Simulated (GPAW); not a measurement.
# LiF (Griceite): changed settings of a GW run in GPAW

What do changed inputs do to GW on LiF (Griceite)?

Main program and level: GPAW 26.7.0; PBE and many-body steps on it, plane waves.

## (1) Starting point

It takes space group Fm-3m (No. 225, cubic). The conventional cell has a = 4.028 Å, b = 4.028 Å, c = 4.028 Å, α = 90.00°, β = 90.00°, γ = 90.00°. Nearest to Li lie 6 F at 2.01 Å. Nearest to F lie 6 Li at 2.01 Å. Farther neighbours and most contacts between anions are not listed.

Structure file:

```xyz
2
Lattice="0.0000 2.0140 2.0140 2.0140 0.0000 2.0140 2.0140 2.0140 0.0000" Properties=species:S:1:pos:R:3 pbc="T T T"
Li    0.0000    0.0000    0.0000
F     2.0140    2.0140    2.0140
```

The cell and positions come from the Crystallography Open Database and are kept as given unless a step says otherwise.

## (2) Base

This step: GPAW 26.7.0; G0W0 on PBE, plane waves, PAW.

G0W0 replaces the xc potential by the self-energy, built once from these orbitals. Only a window of levels is corrected, while the sums run over the empty bands that the input names.

run.py

```python
import json
import numpy as np
from gpaw.mpi import world
from gpaw.response.g0w0 import G0W0

gw = G0W0('full.gpw',
    filename='gw',
    kpts=[0],
    bands=(2, 6),
    ecut=175,
    nbands=85,
    integrate_gamma='WS',
    ppa=True)
gw.calculate()
res = {mode: {k: v for k, v in r.items() if k != 'sigma_eskwn'}
       for mode, r in gw.all_results.items()}

if world.rank == 0:
    with open('result.json', 'w') as f:
        json.dump(res, f, default=lambda x: x.tolist())
```

On the command line:

```console
> mpirun -n 8 gpaw python run.py
```

Numbers of over 12 decimals in the logs are rounded to 6 here.

What it wrote:

```text
Using integrator: PointIntegrator
FrequencyGridDescriptor(from 0.000+0.000j to 0.000+27.211j eV, 2 points)
Nonperiodic BCs:  [False False False]
Using integrator: PointIntegrator
FrequencyGridDescriptor(from 0.000+0.000j to 0.000+27.211j eV, 2 points)
Nonperiodic BCs:  [False False False]
  ___  _ _ _
 |   || | | |
 | | || | | |
 |__ ||_____|
 |___|

BZ k-points: Symmetries present (total): 48

  [... matrices ...]
512 k-points: 8 x 8 x 8 Monkhorst-Pack grid + [1/16,1/16,1/16]
29 k-points in the irreducible part of the Brillouin zone
       k-points in crystal coordinates                weights
   0:     0.00000000    0.00000000    0.00000000          1/512
   1:     0.12500000    0.12500000    0.00000000          6/512
   2:     0.12500000    0.12500000    0.12500000          8/512
   3:     0.25000000    0.12500000    0.12500000         12/512
   4:     0.25000000    0.25000000    0.00000000          6/512
   5:     0.25000000    0.25000000    0.12500000         24/512
   6:     0.25000000    0.25000000    0.25000000          8/512
   7:     0.37500000    0.25000000   -0.37500000         24/512
   8:     0.37500000    0.25000000    0.12500000         24/512
   9:     0.37500000    0.25000000    0.25000000         24/512
          ...
  28:     0.50000000    0.50000000    0.50000000          4/512

Distributing spins, k-points and bands (1 x 1 x 4) over 8 processes
Number of blocks: 1

Quasi particle states:
k-points (IBZ indices): [0]
Band range: (2, 6)
  [... matrices ...]
Computational parameters:
Plane wave cut-off: 175 eV
Number of bands: 85
Coulomb cutoff: None
Broadening: 0.1 eV

fxc modes: GW
Kernel: RPA
Using Godby-Needs plasmon-pole approximation:
  Fitting energy: i*E0, E0 = 1.000 Hartree
Summing all q:

Calculating screened Coulomb potential
No Coulomb truncation
FrequencyGridDescriptor(from 0.000+0.000j to 0.000+27.211j eV, 2 points)
Removing empty qpoint cache files...

Calculating chi0 body with:
    Ground state adapter containing:
    Number of spins: 1
    Number of kpoints: 512
    Number of irreducible kpoints: 29
    Number of completely occupied states: 4
    Number of partially occupied states: 4
    Occupied states memory: 0.35595703125 M / cpu

    Linear response parametrization:
    q_c: [0.0, 0.0, 0.0]
    Number of frequency points: 2
    Planewave cutoff: 175.0
    Number of bands: 85
    Number of planewaves: 65
    Broadening (eta): 1e-06
    comm.size: 8
    kncomm.size: 8
    blockcomm.size: 1

    Memory estimate of potentially large arrays:
        chi0_wGG: 0.128937 M / cpu
Integrating chi0 body.

Symmetries of q_c:
    Direct symmetries (Uq -> q): 48
    Indirect symmetries (TUq -> q): 0
In total 48 allowed symmetries.

  [... matrices ...]
29 groups of equivalent kpoints. 94.3359375% reduction.

Integral kind: response function
Integrating chi0 head and wings.

Symmetries of q_c:
    Direct symmetries (Uq -> q): 48
    Indirect symmetries (TUq -> q): 0
In total 48 allowed symmetries.

  [... matrices ...]
29 groups of equivalent kpoints. 94.3359375% reduction.

Integral kind: response function wings

Calculating chi0 body with:
    Ground state adapter containing:
    Number of spins: 1
    Number of kpoints: 512
    Number of irreducible kpoints: 29
    Number of completely occupied states: 4
    Number of partially occupied states: 4
    Occupied states memory: 0.35595703125 M / cpu

[... the further q-points ...]

Results:
f:      Occupation numbers
eps:     KS-eigenvalues [eV]
vxc:     KS vxc [eV]
exx:     Exact exchange [eV]
sigma:   Self-energies [eV]
dsigma:  Self-energy derivatives
Z:       Renormalization factors
qp:      QP-energies [eV]

k-point 0 (0): (0.000, 0.000, 0.000)                GW
band       f     eps     vxc     exx   sigma  dsigma       Z      qp
                                                                   GW
   2   1.000  -0.676 -24.228 -31.855   4.521  -0.221   0.819  -3.220
   3   1.000  -0.676 -24.228 -31.855   4.521  -0.221   0.819  -3.220
   4   0.000   8.393 -12.400  -7.510  -2.997  -0.122   0.891  10.081
   5   0.000  23.528  -9.361  -2.968  -3.826  -0.145   0.873  25.770
```

The job ended after 61 s (8 MPI ranks of Intel Xeon 6975P-C (Granite Rapids), shared host; peak memory 1.8 GiB; 6.3 min of CPU time).

This step gave:

| Item | Value |
| --- | --- |
| G0W0 gap on the points computed | 13.30 eV |
| least direct G0W0 gap on the computed points | 13.30 eV |
| Z at the valence top | 0.8192 |
| Z at the conduction bottom | 0.8912 |
| starting gap on the mesh | 9.070 eV |
| k of the valence top | 0, 0, 0 |
| k of the conduction bottom | 0, 0, 0 |

The gap on the mesh goes from 9.07 eV to 13.30 eV, a correction of +4.23 eV.

## (3) Wider window of levels

Edit run.py of step 2 so:

```diff
@@ -8,3 +8,3 @@
     kpts=[0],
-    bands=(2, 6),
+    bands=(0, 8),
     ecut=175,
```

On the command line:

```console
> mpirun -n 8 gpaw python run.py
```

What it wrote:

```text
Using integrator: PointIntegrator
FrequencyGridDescriptor(from 0.000+0.000j to 0.000+27.211j eV, 2 points)
Nonperiodic BCs:  [False False False]
Using integrator: PointIntegrator
FrequencyGridDescriptor(from 0.000+0.000j to 0.000+27.211j eV, 2 points)
Nonperiodic BCs:  [False False False]
  ___  _ _ _
 |   || | | |
 | | || | | |
 |__ ||_____|
 |___|

BZ k-points: Symmetries present (total): 48

  [... matrices ...]
512 k-points: 8 x 8 x 8 Monkhorst-Pack grid + [1/16,1/16,1/16]
29 k-points in the irreducible part of the Brillouin zone
       k-points in crystal coordinates                weights
   0:     0.00000000    0.00000000    0.00000000          1/512
   1:     0.12500000    0.12500000    0.00000000          6/512
   2:     0.12500000    0.12500000    0.12500000          8/512
[...]
9:     0.37500000    0.25000000    0.25000000         24/512
          ...
  28:     0.50000000    0.50000000    0.50000000          4/512

Distributing spins, k-points and bands (1 x 1 x 8) over 8 processes
Number of blocks: 1

Quasi particle states:
k-points (IBZ indices): [0]
Band range: (0, 8)
  [... matrices ...]
Computational parameters:
Plane wave cut-off: 175 eV
Number of bands: 85
Coulomb cutoff: None
Broadening: 0.1 eV

fxc modes: GW
Kernel: RPA
Using Godby-Needs plasmon-pole approximation:
  Fitting energy: i*E0, E0 = 1.000 Hartree
Summing all q:

Calculating screened Coulomb potential
No Coulomb truncation
FrequencyGridDescriptor(from 0.000+0.000j to 0.000+27.211j eV, 2 points)
Removing empty qpoint cache files...

Calculating chi0 body with:
    Ground state adapter containing:
    Number of spins: 1
    Number of kpoints: 512
    Number of irreducible kpoints: 29
    Number of completely occupied states: 4
    Number of partially occupied states: 4
    Occupied states memory: 0.35595703125 M / cpu

    Linear response parametrization:
    q_c: [0.0, 0.0, 0.0]
    Number of frequency points: 2
    Planewave cutoff: 175.0
    Number of bands: 85
    Number of planewaves: 65
    Broadening (eta): 1e-06
    comm.size: 8
    kncomm.size: 8
    blockcomm.size: 1

    Memory estimate of potentially large arrays:
        chi0_wGG: 0.128937 M / cpu
Integrating chi0 body.

Symmetries of q_c:
    Direct symmetries (Uq -> q): 48
    Indirect symmetries (TUq -> q): 0
In total 48 allowed symmetries.

  [... matrices ...]
29 groups of equivalent kpoints. 94.3359375% reduction.

Integral kind: response function
Integrating chi0 head and wings.

Symmetries of q_c:
    Direct symmetries (Uq -> q): 48
    Indirect symmetries (TUq -> q): 0
In total 48 allowed symmetries.

  [... matrices ...]
29 groups of equivalent kpoints. 94.3359375% reduction.

Integral kind: response function wings

Calculating chi0 body with:
    Ground state adapter containing:
    Number of spins: 1
    Number of kpoints: 512
    Number of irreducible kpoints: 29
    Number of completely occupied states: 4
    Number of partially occupied states: 4
    Occupied states memory: 0.35595703125 M / cpu

[... the further q-points ...]

Results:
f:      Occupation numbers
eps:     KS-eigenvalues [eV]
vxc:     KS vxc [eV]
exx:     Exact exchange [eV]
sigma:   Self-energies [eV]
dsigma:  Self-energy derivatives
Z:       Renormalization factors
qp:      QP-energies [eV]

k-point 0 (0): (0.000, 0.000, 0.000)                GW
band       f     eps     vxc     exx   sigma  dsigma       Z      qp
                                                                   GW
   0   1.000 -20.707 -24.706 -38.840   9.280  -0.469   0.681 -24.011
   1   1.000  -0.676 -24.228 -31.855   4.521  -0.221   0.819  -3.220
   2   1.000  -0.676 -24.228 -31.855   4.521  -0.221   0.819  -3.220
[...]
6   0.000  23.528  -9.361  -2.968  -3.826  -0.145   0.873  25.769
   7   0.000  23.528  -9.361  -2.968  -3.826  -0.145   0.873  25.769
```

Run time: 66 s. Hardware: 8 MPI ranks; peak memory 1.6 GiB.

Numbers from this step:

```yaml
g0w0_gap_on_the_points_computed: 13.30 eV
least_direct_g0w0_gap_on_the_computed_points: 13.30 eV
z_at_the_valence_top: 0.8192
z_at_the_conduction_bottom: 0.8912
starting_gap_on_the_mesh: 9.070 eV
k_of_the_valence_top: 0, 0, 0
k_of_the_conduction_bottom: 0, 0, 0
```

Against G0W0 in GPAW (8×8×8 mesh, 85 bands, screening to 175 eV, Godby-Needs plasmon pole), the gap moves by +0.000 eV.

## (4) Fit frequency of the plasmon pole

Edit run.py of step 3 so:

```diff
@@ -8,3 +8,3 @@
     kpts=[0],
-    bands=(0, 8),
+    bands=(2, 6),
     ecut=175,
@@ -12,3 +12,4 @@
     integrate_gamma='WS',
-    ppa=True)
+    ppa=True,
+    E0=15.0)
 gw.calculate()
```

On the command line:

```console
> mpirun -n 8 gpaw python run.py
```

What it wrote:

```text
Using integrator: PointIntegrator
FrequencyGridDescriptor(from 0.000+0.000j to 0.000+15.000j eV, 2 points)
Nonperiodic BCs:  [False False False]
Using integrator: PointIntegrator
FrequencyGridDescriptor(from 0.000+0.000j to 0.000+15.000j eV, 2 points)
Nonperiodic BCs:  [False False False]
  ___  _ _ _
 |   || | | |
 | | || | | |
 |__ ||_____|
 |___|

BZ k-points: Symmetries present (total): 48

  [... matrices ...]
512 k-points: 8 x 8 x 8 Monkhorst-Pack grid + [1/16,1/16,1/16]
29 k-points in the irreducible part of the Brillouin zone
[...]
Results:
f:      Occupation numbers
eps:     KS-eigenvalues [eV]
vxc:     KS vxc [eV]
exx:     Exact exchange [eV]
sigma:   Self-energies [eV]
dsigma:  Self-energy derivatives
Z:       Renormalization factors
qp:      QP-energies [eV]

k-point 0 (0): (0.000, 0.000, 0.000)                GW
band       f     eps     vxc     exx   sigma  dsigma       Z      qp
                                                                   GW
   2   1.000  -0.676 -24.228 -31.855   4.591  -0.233   0.811  -3.138
   3   1.000  -0.676 -24.228 -31.855   4.591  -0.233   0.811  -3.138
   4   0.000   8.393 -12.400  -7.510  -2.954  -0.131   0.884  10.105
   5   0.000  23.528  -9.361  -2.968  -3.814  -0.177   0.850  25.719
```

Wall time 48 s (8 MPI ranks); peak memory 1.6 GiB.

This step gave:

```yaml
g0w0_gap_on_the_points_computed: 13.24 eV
least_direct_g0w0_gap_on_the_computed_points: 13.24 eV
starting_gap_on_the_mesh: 9.070 eV
k_of_the_valence_top: 0, 0, 0
k_of_the_conduction_bottom: 0, 0, 0
```

Against G0W0 in GPAW (8×8×8 mesh, 85 bands, screening to 175 eV, Godby-Needs plasmon pole), the gap moves by −0.058 eV.

## (5) Low response cutoff

Edit run.py of step 4 so:

```diff
@@ -9,7 +9,6 @@
     bands=(2, 6),
-    ecut=175,
+    ecut=20,
     nbands=85,
     integrate_gamma='WS',
-    ppa=True,
-    E0=15.0)
+    ppa=True)
 gw.calculate()
```

On the command line:

```console
> mpirun -n 8 gpaw python run.py
```

What it wrote:

```text
Using integrator: PointIntegrator
FrequencyGridDescriptor(from 0.000+0.000j to 0.000+27.211j eV, 2 points)
Nonperiodic BCs:  [False False False]
Using integrator: PointIntegrator
FrequencyGridDescriptor(from 0.000+0.000j to 0.000+27.211j eV, 2 points)
Nonperiodic BCs:  [False False False]
  ___  _ _ _
 |   || | | |
 | | || | | |
 |__ ||_____|
 |___|

BZ k-points: Symmetries present (total): 48

  [... matrices ...]
512 k-points: 8 x 8 x 8 Monkhorst-Pack grid + [1/16,1/16,1/16]
29 k-points in the irreducible part of the Brillouin zone
       k-points in crystal coordinates                weights
   0:     0.00000000    0.00000000    0.00000000          1/512
   1:     0.12500000    0.12500000    0.00000000          6/512
   2:     0.12500000    0.12500000    0.12500000          8/512
[...]
9:     0.37500000    0.25000000    0.25000000         24/512
          ...
  28:     0.50000000    0.50000000    0.50000000          4/512

Distributing spins, k-points and bands (1 x 1 x 4) over 8 processes
Number of blocks: 1

Quasi particle states:
k-points (IBZ indices): [0]
Band range: (2, 6)
  [... matrices ...]
Computational parameters:
Plane wave cut-off: 20 eV
Number of bands: 85
Coulomb cutoff: None
Broadening: 0.1 eV

fxc modes: GW
Kernel: RPA
Using Godby-Needs plasmon-pole approximation:
  Fitting energy: i*E0, E0 = 1.000 Hartree
Summing all q:

Calculating screened Coulomb potential
No Coulomb truncation
FrequencyGridDescriptor(from 0.000+0.000j to 0.000+27.211j eV, 2 points)
Removing empty qpoint cache files...

Calculating chi0 body with:
    Ground state adapter containing:
    Number of spins: 1
    Number of kpoints: 512
    Number of irreducible kpoints: 29
    Number of completely occupied states: 4
    Number of partially occupied states: 4
    Occupied states memory: 0.35595703125 M / cpu

    Linear response parametrization:
    q_c: [0.0, 0.0, 0.0]
    Number of frequency points: 2
    Planewave cutoff: 20.0
    Number of bands: 85
    Number of planewaves: 1
    Broadening (eta): 1e-06
    comm.size: 8
    kncomm.size: 8
    blockcomm.size: 1

    Memory estimate of potentially large arrays:
        chi0_wGG: 3.0517578125e-05 M / cpu
Integrating chi0 body.

Symmetries of q_c:
    Direct symmetries (Uq -> q): 48
    Indirect symmetries (TUq -> q): 0
In total 48 allowed symmetries.

  [... matrices ...]
29 groups of equivalent kpoints. 94.3359375% reduction.

Integral kind: response function
Integrating chi0 head and wings.

Symmetries of q_c:
    Direct symmetries (Uq -> q): 48
    Indirect symmetries (TUq -> q): 0
In total 48 allowed symmetries.

  [... matrices ...]
29 groups of equivalent kpoints. 94.3359375% reduction.

Integral kind: response function wings

Calculating chi0 body with:
    Ground state adapter containing:
    Number of spins: 1
    Number of kpoints: 512
    Number of irreducible kpoints: 29
    Number of completely occupied states: 4
    Number of partially occupied states: 4
    Occupied states memory: 0.35595703125 M / cpu

[... the further q-points ...]

Results:
f:      Occupation numbers
eps:     KS-eigenvalues [eV]
vxc:     KS vxc [eV]
exx:     Exact exchange [eV]
sigma:   Self-energies [eV]
dsigma:  Self-energy derivatives
Z:       Renormalization factors
qp:      QP-energies [eV]

k-point 0 (0): (0.000, 0.000, 0.000)                GW
band       f     eps     vxc     exx   sigma  dsigma       Z      qp
                                                                   GW
   2   1.000  -0.676 -24.228 -31.855   3.081  -0.135   0.881  -4.681
   3   1.000  -0.676 -24.228 -31.855   3.081  -0.135   0.881  -4.681
   4   0.000   8.393 -12.400  -7.510  -3.122  -0.115   0.897   9.979
   5   0.000  23.528  -9.361  -2.968  -3.889  -0.120   0.893  25.764
```

Elapsed: 41 s, on 8 MPI ranks; peak memory 1.9 GiB.

This step gave:

```yaml
g0w0_gap_on_the_points_computed: 14.66 eV
least_direct_g0w0_gap_on_the_computed_points: 14.66 eV
z_at_the_valence_top: 0.8811
z_at_the_conduction_bottom: 0.8968
starting_gap_on_the_mesh: 9.070 eV
k_of_the_valence_top: 0, 0, 0
k_of_the_conduction_bottom: 0, 0, 0
```

## (6) Treatment of q = 0

Edit run.py of step 5 so:

```diff
@@ -9,5 +9,5 @@
     bands=(2, 6),
-    ecut=20,
+    ecut=175,
     nbands=85,
-    integrate_gamma='WS',
+    integrate_gamma='reciprocal',
     ppa=True)
```

On the command line:

```console
> mpirun -n 8 gpaw python run.py
```

What it wrote:

```text
Using integrator: PointIntegrator
FrequencyGridDescriptor(from 0.000+0.000j to 0.000+27.211j eV, 2 points)
Nonperiodic BCs:  [False False False]
Using integrator: PointIntegrator
FrequencyGridDescriptor(from 0.000+0.000j to 0.000+27.211j eV, 2 points)
Nonperiodic BCs:  [False False False]
  ___  _ _ _
 |   || | | |
 | | || | | |
 |__ ||_____|
 |___|

BZ k-points: Symmetries present (total): 48

  [... matrices ...]
512 k-points: 8 x 8 x 8 Monkhorst-Pack grid + [1/16,1/16,1/16]
29 k-points in the irreducible part of the Brillouin zone
[...]
Results:
f:      Occupation numbers
eps:     KS-eigenvalues [eV]
vxc:     KS vxc [eV]
exx:     Exact exchange [eV]
sigma:   Self-energies [eV]
dsigma:  Self-energy derivatives
Z:       Renormalization factors
qp:      QP-energies [eV]

k-point 0 (0): (0.000, 0.000, 0.000)                GW
band       f     eps     vxc     exx   sigma  dsigma       Z      qp
                                                                   GW
   2   1.000  -0.676 -24.228 -31.855   4.398  -0.216   0.822  -3.331
   3   1.000  -0.676 -24.228 -31.855   4.398  -0.216   0.822  -3.331
   4   0.000   8.393 -12.400  -7.510  -2.878  -0.117   0.895  10.194
   5   0.000  23.528  -9.361  -2.968  -3.698  -0.140   0.878  25.892
```

It took 50 s on 8 MPI ranks; peak memory 1.7 GiB; 6.6 min of CPU time.

Numbers from this step:

- G0W0 gap on the points computed: 13.52 eV
- least direct G0W0 gap on the computed points: 13.52 eV
- starting gap on the mesh: 9.070 eV
- k of the valence top: 0, 0, 0
- k of the conduction bottom: 0, 0, 0

Against G0W0 in GPAW (8×8×8 mesh, 85 bands, screening to 175 eV, Godby-Needs plasmon pole), the gap moves by +0.224 eV.

(Part 1 of 2 ends here.)

[Paths, hosts, dates, memory and timing lines, banners, echoed tables and standing remarks are left out of the program output.]

[Logs are printed without paths, hosts, clocks, repeated set-up lines and the standing remarks that a program may print on its own settings, such as how far it seeks lower states.]

[Runs of the session that timed out or met a known fault of the program may be left out.]

[Hosts, paths, dates, database ids (printed as entryN), source tags and the programs' standing remarks are cut or masked in the printed files.]
